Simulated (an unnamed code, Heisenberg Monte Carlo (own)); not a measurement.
## From J_ij to an ordering temperature, by hand: TlCrS2

Task: from a short table of exchange couplings for TlCrS2, derive the molecular field and what follows from it.

Method: PBEsol with U = 3.5 eV on Cr d; plane-wave spin-polarised DFT, collinear, PAW, exchange couplings from one run's states; PAW set soft_1, in the unnamed code.

In doubt: couplings from runs with rigid moments are approximate, which bears on exchange couplings and what follows from them.

## (1) Set-up

It takes space group R3m (No. 160, trigonal). Conventional cell: a = 3.538 Å, b = 3.538 Å, c = 21.920 Å, α = 90.00°, β = 90.00°, γ = 120.00°. Nearest to Cr lie 6 S at 2.39 Å. Nearest to Tl lie 6 S at 3.16 Å and 6 Tl at 3.54 Å. Nearest to S lie 3 Cr at 2.39 Å and 3 Tl at 3.16 Å. Nearest to S lie 3 Cr at 2.39 Å and 3 Tl at 3.16 Å. Farther neighbours and most contacts between anions are not listed.

Structure file:

```cif
data_structure
_symmetry_space_group_name_H-M 'R3m:H'
_symmetry_Int_Tables_number 160
_cell_length_a 3.5380
_cell_length_b 3.5380
_cell_length_c 21.9200
_cell_angle_alpha 90.000
_cell_angle_beta 90.000
_cell_angle_gamma 120.000
_cell_volume 237.62
loop_
_atom_site_label
_atom_site_type_symbol
_atom_site_symmetry_multiplicity
_atom_site_Wyckoff_symbol
_atom_site_fract_x
_atom_site_fract_y
_atom_site_fract_z
_atom_site_occupancy
Cr1 Cr 3 a 0.00000 0.00000 0.00000 1
Tl1 Tl 3 a 0.66667 0.33333 0.16663 1
S1 S 3 a 0.33333 0.66667 0.27667 1
S2 S 3 a 0.33333 0.66667 0.05667 1
```

## (2) Given

The input, input.yaml:

```yaml
crystal:
  lattice:
    - [1.769, 1.0213326262, 7.3066666667]
    - [-1.769, 1.0213326262, 7.3066666667]
    - [0.0, -2.0426652524, 7.3066666667]
  atoms:
    - { symbol: Cr, position: [0.0, 0.0, 0.0], spin: 2.9 }
    - { symbol: Tl, position: [0.1667, 0.1667, 0.1667] }
    - { symbol: S, position: [0.39, 0.39, 0.39] }
    - { symbol: S, position: [0.61, 0.61, 0.61] }
magnetization:
  spin_polarized: true
kpoints:
  mp_grid: { grid: [10, 10, 10] }
  band_path:
    path:
      - [0.0, 0.0, 0.0]
      - [-0.5, -0.5, -0.5]
      - [-0.5, -0.1796924714, -0.8203075286]
      - [-0.1796924713, 0.1796924714, -0.5]
      - [0.0, 0.0, -0.5]
      - [0.0, 0.0, 0.0]
      - [0.0, 0.3398462357, -0.3398462357]
    npoints: 11
hamiltonian:
  xc: pbesol
  hubbard:
    sites: [{ species: Cr, l: d, u_eff: 3.5, starting_ns: occupation_matrices }]
    projectors: ortho-atomic
  pseudopotentials: { kind: paw, paw: { folder: soft_1 }, xc_functional: pbe }
scf:
  occupations: { method: fermi_dirac, width: 0.05 }
  lower_state_search: "off"
output:
  write_bands: true
  eigenstates:
    nscf_kmesh: { grid: [10, 10, 10] }
    top_band: c40
    exchange_couplings: { magnetic: [{ species: Cr }] }
checkpoint:
  read: ground.run
```

On the command line:

```
$ dft run input.yaml --threads 4 --pin off --max-ram 8192MiB --backend cpu --events-out ev --progress --plain --runs-dir out
```

Numbers of over 12 decimals in the logs are rounded to 6 here.

Output:

```text
[...]
k-point 1 ↑: bands = [... 16 lower, 6.8154, 7.7915, 8.1714, 9.1493, 9.4396, 11.3956, 11.8777, 14.8345, ... 2 higher]
  k-point 2 ↑: bands = [... 16 lower, 6.5538, 7.4443, 8.4844, 8.9507, 9.3679, 10.6287, 11.7099, 14.0221, ... 2 higher]
  k-point 115 ↓: bands = [... 16 lower, 9.1114, 9.8751, 12.3621, 12.3621, 12.9446, 13.3745, 13.8545, 13.8545, ... 2 higher]
Occupation matrices written to <dir>
[key lines of the parts left out:]
SCF converged after 13 iterations
Magnetization: 3.0077 μB (21.0038 up, 17.9962 down)
Free energy (F): -16416.819674 eV
Fermi energy:    9.818959 eV
```

It took 9 min on 4 threads of Arm Neoverse V2, shared host; peak memory 2.5 GiB.

This run about the ferromagnetic state, at constrained moments, gave the couplings below. The convention is E = −Σ J_ij e_i·e_j over ordered pairs of unit vectors, so every pair counts twice and J > 0 favours parallel moments. The Cr atoms that carry the moments see the same couplings, so one of them stands for all; s is +1 for neighbours whose moment is parallel in this state and −1 for opposed ones.

| distance (Å) | neighbours z | s | J (meV) |
| --- | --- | --- | --- |
| 3.54 | 6 | +1 | 7.74 |
| 6.13 | 6 | +1 | -0.155 |
| 7.08 | 6 | +1 | -0.316 |
| 7.59 | 6 | +1 | 0.118 |
| 8.37 | 6 | +1 | 0.0733 |
| 9.09 | 12 | +1 | -0.0898 |
| 9.36 | 12 | +1 | 0.0631 |

Shells beyond 9.36 Å are left out: from this cut on the running sum stays, over the next shells, within 2.5 % of the sum out to 11.0 Å, so closeness to the program's value is partly built in; the exercise shows the formula.

## (3) The molecular field

In mean field each spin sees h = 2 J₀ m along its own direction, with J₀ = Σ z s J (the 2 comes from counting each pair twice). For classical unit spins m = coth x − 1/x with x = h/k_BT, which is x/3 for small x, so order sets in at k_BT = 2 J₀/3.

| distance (Å) | z × s × J | term (meV) | running J₀ (meV) | 2 J₀/3k_B (K) |
| --- | --- | --- | --- | --- |
| 3.54 | 6 × (+1) × (7.74) | 46.4 | 46.4 | 359 |
| 6.13 | 6 × (+1) × (-0.155) | -0.930 | 45.5 | 352 |
| 7.08 | 6 × (+1) × (-0.316) | -1.90 | 43.6 | 337 |
| 7.59 | 6 × (+1) × (0.118) | 0.708 | 44.3 | 343 |
| 8.37 | 6 × (+1) × (0.0733) | 0.440 | 44.8 | 346 |
| 9.09 | 12 × (+1) × (-0.0898) | -1.08 | 43.7 | 338 |
| 9.36 | 12 × (+1) × (0.0631) | 0.757 | 44.4 | 344 |

With k_B = 0.08617 meV/K: T = 2 × 44.44 / (3 × 0.08617) = 344 K. The program, summing all shells, gives 355 K.

## (4) A magnon energy

A small precession e_i ∝ exp(iq·R_i) about the ferromagnet obeys ħω(q) = (2g/μ)[J(0) − J(q)], without damping, with g = 2, μ = 3.008 the moment in Bohr magnetons that a rotation carries, and J(q) = Σ J cos(q·R). At the point S0, q = (0.000, 0.340, -0.340) in fractions of the reciprocal vectors:

| distance (Å) | z | Σ cos(q·R) | (z − Σ cos) × J (meV) |
| --- | --- | --- | --- |
| 3.54 | 6 | -3.00 | 69.6 |
| 6.13 | 6 | 5.97 | -0.00460 |
| 7.08 | 6 | -2.98 | -2.84 |
| 7.59 | 6 | -0.14 | 0.724 |
| 8.37 | 6 | 0.29 | 0.419 |
| 9.09 | 12 | 0.12 | -1.07 |
| 9.36 | 12 | -5.93 | 1.13 |

The sum is 68.0 meV, so ħω = 4 × 67.99 / 3.008 = 90.4 meV. The program's branch has 92.7 meV there.

## (5) Energies of other orders

The energy of a collinear order is −Σ z s J a spin, with the signs s of that order. Summed by program over every pair out to 11.0 Å, against the free energies of self-consistent runs at a smearing of 0.05 eV (meV a magnetic atom, above «ferro +»; q in fractions of the reciprocal vectors of the smallest cell):

| typed order | from the couplings | self-consistent | largest moment (μB) |
| --- | --- | --- | --- |
| antiferro q=(0,0,1/2) +− | 62.9 | 62.6 | 2.84 |

## (6) What came out

| Quantity | Value |
| --- | --- |
| J₀ from the table | 44.4 meV |
| mean-field temperature by hand | 344 K |
| mean-field temperature of the program | 355 K |
| magnon at S0, by hand and by the program | 90.4 and 92.7 meV |

The table gives J₀ = 44.4 meV and a mean-field temperature of 344 K, 3.0 % from the program's value. Summed by distance, the neighbours at 3.54 Å support the order most, with 46.4 meV. The negative terms, 3 of 7, work against the order and lower J₀ by 3.90 meV together. The couplings miss the energies of the other orders by up to 1 %; leaving out the last 1 Å of pairs moves the sums by up to 0.610 meV. Fluctuations lower the estimate: 192 K by Tyablikov, 213 K by Monte Carlo (own code), smoothed heat-capacity peak and 151 K by its susceptibility peak, against 355 K in mean field.

To bear in mind: In sibling runs with other settings (the kind of rotation, the Hubbard U and strain; 12 of 12 at rigid moments) the mean-field temperature, where this order stays the lowest by its couplings, runs from 235 to 319 K; it is not, or not firmly, in 4 (U = 5.25 eV on Cr d, isotropic strain +2 %, isotropic strain +4 % and U = 0). This exercise is set only for crystals whose listed pairs give the program's mean-field value within 4 %, so that agreement is no test of the method. Temperatures are for classical spins of fixed length. The cell is a database entry; whether it is the phase that this substance takes at low temperature was not checked, so the results belong to this structure alone. The program's own search for lower states was off in the run that this rests on. This state has no gap, for one spin at least. Whether the real crystal is a metal was not checked: correlation or a distortion that this level or cell lacks can open a gap in such compounds, and a U can create order in a metal.

[Logs and program files are shortened in this print: banners, set-up blocks, solver, clock and traceback lines can be left out without a mark of their own.]

[Logs are printed without paths, hosts, clocks, repeated set-up lines and the standing remarks that a program may print on its own settings, such as how far it seeks lower states.]

[Hosts, paths, dates, database ids (printed as entryN), source tags and the programs' standing remarks are cut or masked in the printed files.]

[Where a cell is said to come from a database of computed structures, the database is the Materials Project.]
